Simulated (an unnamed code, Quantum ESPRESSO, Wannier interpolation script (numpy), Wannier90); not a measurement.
# IrOs: Hall conductivities by two programs, part 2 of 2

The same cell of IrOs goes through two programs. Which numbers are robust?

unnamed code, and Quantum ESPRESSO with Wannier90; PBE, plane waves, spinors with spin–orbit coupling; Wannier interpolation.

So far. Step 4 (Sums over the zone): On the meshes from coarse to fine the spin Hall component z:xy at 300 K reads 1334, 1298 and 1206 (hbar/e) S/cm. The last step changes it by about 8 %. Step 5 (The state with spin–orbit coupling, Quantum ESPRESSO): The run, held to time reversal, converged; its Fermi energy lies at 26.08 eV on this program's zero.

**8. Wannier90**

Level of this step: PBE plane-wave DFT on spinors with spin-orbit coupling, PseudoDojo norm-conserving fully relativistic potentials; Wannier functions (Wannier90).

The subspace is chosen for smoothness across the zone with the frozen states kept; with no localisation steps the functions are the projections of the trial orbitals on that subspace.

w.win reads:

```
num_wann = 36
num_bands = 74
exclude_bands = 1-16
dis_win_max = 69.58
dis_froz_max = 29.08
dis_num_iter = 100
dis_conv_tol = 1e-7
dis_mix_ratio = 0.8
num_iter = 0
conv_tol = 1e-6
conv_window = 4
num_print_cycles = 50
guiding_centres = true
spinors = true
spn_formatted = true
write_u_matrices = true
begin projections
f=0.333333,0.666667,0.000000:s;p;d
f=0.666667,0.333333,0.500000:s;p;d
end projections
begin unit_cell_cart
ang
 2.74362148 0.00000000 0.00000000
 -1.37181074 2.37604590 0.00000000
 0.00000000 0.00000000 4.36088301
end unit_cell_cart
begin atoms_frac
Os 0.33333333 0.66666667 0.00000000
Ir 0.66666667 0.33333333 0.50000000
end atoms_frac
mp_grid = 6 6 3
begin kpoints
 0.0000000000 0.0000000000 0.0000000000
 0.0000000000 0.0000000000 0.3333333333
 0.0000000000 0.0000000000 0.6666666667
 ... (the rest of the uniform mesh)
end kpoints
```

Run with:

```
> OMP_NUM_THREADS=1 mpirun -n 2 wannier90.x w > wannier90.out
```

What it wrote:

```text
[excerpt: banners, tables of k-points and intermediate centres left out]
                                    SYSTEM
                                    ------
                              Lattice Vectors (Ang)
                    a_1     2.743621   0.000000   0.000000
                    a_2    -1.371811   2.376046   0.000000
                    a_3     0.000000   0.000000   4.360883
                   Unit Cell Volume:      28.42847  (Ang^3)
                        Reciprocal-Space Vectors (Ang^-1)
                    b_1     2.290106   1.322194  -0.000000
[...]
 All done: wannier90 exiting
```

Wannier90's subspace iteration was stopped at its cap, which is common practice; the check of the interpolation is the first test of the model.

This step gave:

```yaml
gauge_invariant_spread: 29.71 Å²
diagonal_spread: 0.02817 Å²
off_diagonal_spread: 21.16 Å²
total_spread: 50.90 Å²
```

Interpolated by postw90 (geninterp) along a path through the zone, the model misses the run's bands near the Fermi energy by 17 meV r.m.s. (192 meV at most).

**9. Sums over the zone**

The same sums are made on Wannier90's model.

A script takes Wannier90's subspace and gauge as they are, with no iterations of its own, and reads the exact spin matrices. Pairs of states closer than 0.02 eV are damped in the spin and orbital sums (the key broadening serves the optics alone). Meshes are rounded to multiples of the Wannier mesh, and the results are averaged over the point group, which imposes its zeros and equalities. The key l_leaves_out drops the listed p shells from the orbital operator. 

berry.in reads:

```
seed = w
model = wannier90
reduce_mesh = true
fermi_energy = 26.07676
temperature = 300
threads = 2
electrons = 17
meshes = 24 24 12  54 54 27  78 78 39
outer_window = 14.63 69.58
frozen_window = 14.63 29.08
l_leaves_out = 2 5  # p shells of the metals
broadening = 0.1
plane = -0.5 -0.5 -0.0  1 0 0  0 1 0
plane_points = 61
node_window = 0.2
node_mesh = 14
```

Run with:

```
> python berry.py berry.in
```

What it wrote:

```text
Wannier interpolation of Berry-phase quantities

 bands 74, functions 36, k-points 108 (6 6 3), neighbours 8
 states in the outer window: 68 to 72; frozen: 20 to 24
 subspace: Omega_I = 29.7116 A^2 [...]; least singular value of the projections 7.58e-02; [...]; share on the trial orbitals 0.9887
 total spread 50.8980 A^2
   n      centre (A)                     spread (A^2)
   1    0.0000    1.5840    0.0000     1.9853
   2    0.0000    1.5840    0.0000     1.9853
   3    0.0000    1.5840    0.0000     2.1694
   4    0.0000    1.5840    0.0000     2.1694
   5    0.0000    1.6114    0.0000     2.1697
   6    0.0000    1.6114    0.0000     2.1697
[...]
sums are averaged over 24 operations of the point group (12 with time reversal)
 Fermi level of the model for 17 electrons at 300 K: 26.0421 eV (-35 meV from the typed one)
 model ready after 7 s

 anomalous Hall conductivity at the Fermi level (S/cm)
   mesh            T = 0: yz          zx          xy    |  T: yz          zx          xy       seconds   points summed
   24   24   12          0.0         0.0         0.0  |         0.0         0.0         0.0       8.7      6912
   54   54   27          0.0         0.0         0.0  |         0.0         0.0         0.0       8.2      6480
   78   78   39          0.0         0.0         0.0  |         0.0         0.0         0.0      19.9     15876
 mesh 24 24 12: spin Hall z:xy x:yz y:zx    1439.6     891.3     888.1; orbital    3729.5    4468.2    4499.7; Nernst   0.000   0.000   0.000
 mesh 54 54 27: spin Hall z:xy x:yz y:zx    1373.3     233.1     852.8; orbital    3664.2    4448.5    4445.1; Nernst   0.000   0.000   0.000
 mesh 78 78 39: spin Hall z:xy x:yz y:zx    1277.0     122.3    1003.9; orbital    3659.1    4442.0    4458.0; Nernst   0.000   0.000   0.000
 largest part removed by the averaging on the shifted mesh 24 24 12 (noise of model and mesh): ahc 16, shc 455, ohc 68

 at the Fermi level, T = 300 K: states below 17.002, density of states 1.535 /eV a cell
[...]
plasma energies xx yy zz (eV):    7.536    7.536    6.949
[...]
spin Hall conductivity ((hbar/e) S/cm); rows current, columns field
   x         0.0        0.0        0.0
             0.0        0.0      122.3
             0.0    -1003.9        0.0
   y         0.0        0.0     -122.3
             0.0        0.0        0.0
          1003.9        0.0        0.0
   z         0.0     1277.0        0.0
         -1277.0        0.0        0.0
             0.0        0.0        0.0
 orbital (atom-centred) Hall conductivity ((hbar/e) S/cm); rows current, columns field
   x         0.0        0.0        0.0
             0.0        0.0     4442.0
             0.0    -4458.0        0.0
   y         0.0        0.0    -4442.0
             0.0        0.0        0.0
          4458.0        0.0        0.0
   z         0.0     3659.1        0.0
         -3659.1        0.0        0.0
             0.0        0.0        0.0
[...]
curvature map on 61 x 61 points: largest |Omega| x y z (A^2)        0.0        0.0       17.6

 touching points of neighbouring bands within 0.2 eV: 40 found (6 s; the search isn't exhaustive)
    k (fractional)              lower band  E-EF (eV)  Chern number
   0.0987   0.0122   0.5000       19      -0.071 line or unresolved
   0.0122   0.0987  -0.5000       19      -0.071 line or unresolved
  -0.0634  -0.0559   0.5000       19      -0.072 line or unresolved
  -0.1332  -0.1332  -0.4895       18       0.067       -1
   0.0000   0.1508   0.4385       19      -0.062 line or unresolved
   0.1508   0.0000   0.4385       19      -0.062 line or unresolved
  -0.3099  -0.4559   0.0000       15      -0.125 line or unresolved
  -0.4559  -0.3099   0.0000       15      -0.125 line or unresolved
   0.1500   0.1500   0.2915       19      -0.134 line or unresolved
  -0.2616  -0.1286   0.0000       17      -0.132 line or unresolved
  -0.1286  -0.2616   0.0000       17      -0.132 line or unresolved
   0.1076  -0.1076   0.4665       19      -0.103 line or unresolved
  -0.1075   0.1075   0.4665       19      -0.103 line or unresolved
   0.2854   0.4292   0.1670       15      -0.036       +1
   0.4292   0.2854   0.1670       15      -0.036       +1
   0.1598   0.0000  -0.4363       19      -0.039 line or unresolved
   0.0000   0.1598  -0.4363       19      -0.039 line or unresolved
   0.3208   0.0000   0.5000       17       0.128 line or unresolved
   0.0000   0.3208   0.5000       17       0.128 line or unresolved
  -0.4924  -0.4924  -0.3267       15      -0.043 line or unresolved
  -0.1684   0.0000  -0.4350       19      -0.013 line or unresolved
   0.0000  -0.1684  -0.4350       19      -0.013 line or unresolved
   0.2999  -0.1500   0.2915       19      -0.134 line or unresolved
  -0.1500   0.2999   0.2915       19      -0.134 line or unresolved
  -0.0582   0.1193  -0.5000       19      -0.072 line or unresolved
   0.1193  -0.0582  -0.5000       19      -0.072 line or unresolved
   0.3204  -0.3204   0.5000       17       0.127 line or unresolved
  -0.3204   0.3204  -0.5000       17       0.127 line or unresolved
  -0.2854  -0.2854   0.1670       15      -0.036       -1
   0.4924   0.0151  -0.3267       15      -0.043 line or unresolved
   0.0151   0.4924  -0.3267       15      -0.043 line or unresolved
  -0.1892   0.1892  -0.4343       19       0.062 line or unresolved
   0.1892  -0.1892  -0.4343       19       0.062 line or unresolved
  -0.2156   0.2156   0.4355       19       0.160 line or unresolved
   0.2156  -0.2156   0.4355       19       0.160 line or unresolved
  -0.4292  -0.2854   0.1670       15      -0.036       -1
  -0.2854  -0.4292   0.1670       15      -0.036       -1
   0.1500   0.1500  -0.2915       19      -0.134 line or unresolved
  -0.2854  -0.4292  -0.1670       15      -0.036       +1
  -0.4292  -0.2854  -0.1670       15      -0.036       +1

 done after 56 s
```

Wall time 56 s (2 threads); peak memory 0.49 GiB; 97 s of CPU time.

Counting electrons on the dense mesh moves the Fermi energy by -35 meV from the typed one; the mesh and smearing of the self-consistent run and the miss of the model all enter. All sums of the script use the moved value.

The model follows the run's bands within 1.5 eV of the Fermi energy to 17 meV r.m.s. and 192 meV at worst, inside the 50 and 400 meV that were set as limits.

On the meshes from coarse to fine the spin Hall component z:xy at 300 K reads 1440, 1373 and 1277 (hbar/e) S/cm. The last step changes it by about 8 %, in the same direction as the step before and not much less, so it is still drifting.

**10. Side by side**

Potentials: PAW in the unnamed code, norm-conserving in Quantum ESPRESSO. Cutoffs 420 and 857.2 eV, self-consistent meshes 9×9×5 and 9×9×5, smearing 0.05 and 0.05 eV.

| quantity | unnamed code | Quantum ESPRESSO |
| --- | --- | --- |
| spin Hall conductivity ((hbar/e) S/cm) | 1206 | 1277 |
| miss along the path near the Fermi energy, r.m.s. (eV) | 0.01404 | 0.0167 |

The runs together, line z:xy. The spin Hall conductivity, z:xy by shift of the Fermi energy, zero at the neutral filling; values in (hbar/e) S/cm:

| shift of the Fermi energy (eV) | unnamed code | Quantum ESPRESSO |
| --- | --- | --- |
| -1.50 | -50.3 | -46.3 |
| -1.35 | -156 | -169 |
| -1.20 | -193 | -188 |
| -1.05 | -175 | -148 |
| -0.95 | -68.1 | -52 |
| -0.80 | 56.2 | 86.6 |
| -0.65 | 176 | 222 |
| -0.50 | 288 | 353 |
| -0.35 | 466 | 540 |
| -0.20 | 732 | 796 |
| -0.05 | 1086 | 1165 |
| 0.00 | 1206 | 1277 |
| 0.05 | 1323 | 1385 |
| 0.20 | 1342 | 1418 |
| 0.35 | 1340 | 1438 |
| 0.50 | 1413 | 1457 |
| 0.65 | 1659 | 1696 |
| 0.80 | 1909 | 1929 |
| 0.95 | 2088 | 2114 |
| 1.05 | 1996 | 2010 |
| 1.20 | 1752 | 1801 |
| 1.35 | 1509 | 1522 |
| 1.50 | 1436 | 1411 |

**11. Results**

| Quantity | Value |
| --- | --- |
| spin Hall conductivity, the unnamed code | 1206 (hbar/e) S/cm |
| spin Hall conductivity, Quantum ESPRESSO | 1277 (hbar/e) S/cm |

The spin Hall conductivities, 1206 and 1277, differ by 5.6 % of the larger, which lies inside the last mesh step of the sums (96), so no difference between the programs is shown. In doubt for the unnamed code: the spin Hall value (not converged in the mesh). In doubt for Quantum ESPRESSO: the spin Hall value (not converged in the mesh). Over the scan the two curves (z:xy) lie furthest apart at a shift of 0.40 eV (1290 against 1390), which is 4.7 % of the larger curve's peak. Both models are summed by one script on like meshes, so this tests the states and the Wannier functions, not the sum. The spin operators differ too: projected for the unnamed code, exact for Quantum ESPRESSO. The orbital Hall values in the logs, 5569 and 3659, rest on different operators (the key l_leaves_out is set in one alone) and can't be compared. Only the intrinsic part is computed; wherever there are carriers, scattering adds side-jump and skew parts of either sign. The cell comes from a database of computed structures and need not be a phase that has been made.

[Logs and program files are shortened in this print: banners, set-up blocks, solver, clock and traceback lines can be left out without a mark of their own.]

[Logs are printed without paths, hosts, clocks, repeated set-up lines and the standing remarks that a program may print on its own settings, such as how far it seeks lower states.]

[Hosts, paths, dates, database ids (printed as entryN), source tags and the programs' standing remarks are cut or masked in the printed files.]

[Where a cell is said to come from a database of computed structures, the database is the Materials Project.]

[Lattice constants of own cells that a recipe calls measured were typed without a cited source.]

[This study's Quantum ESPRESSO runs used version 7.5.]
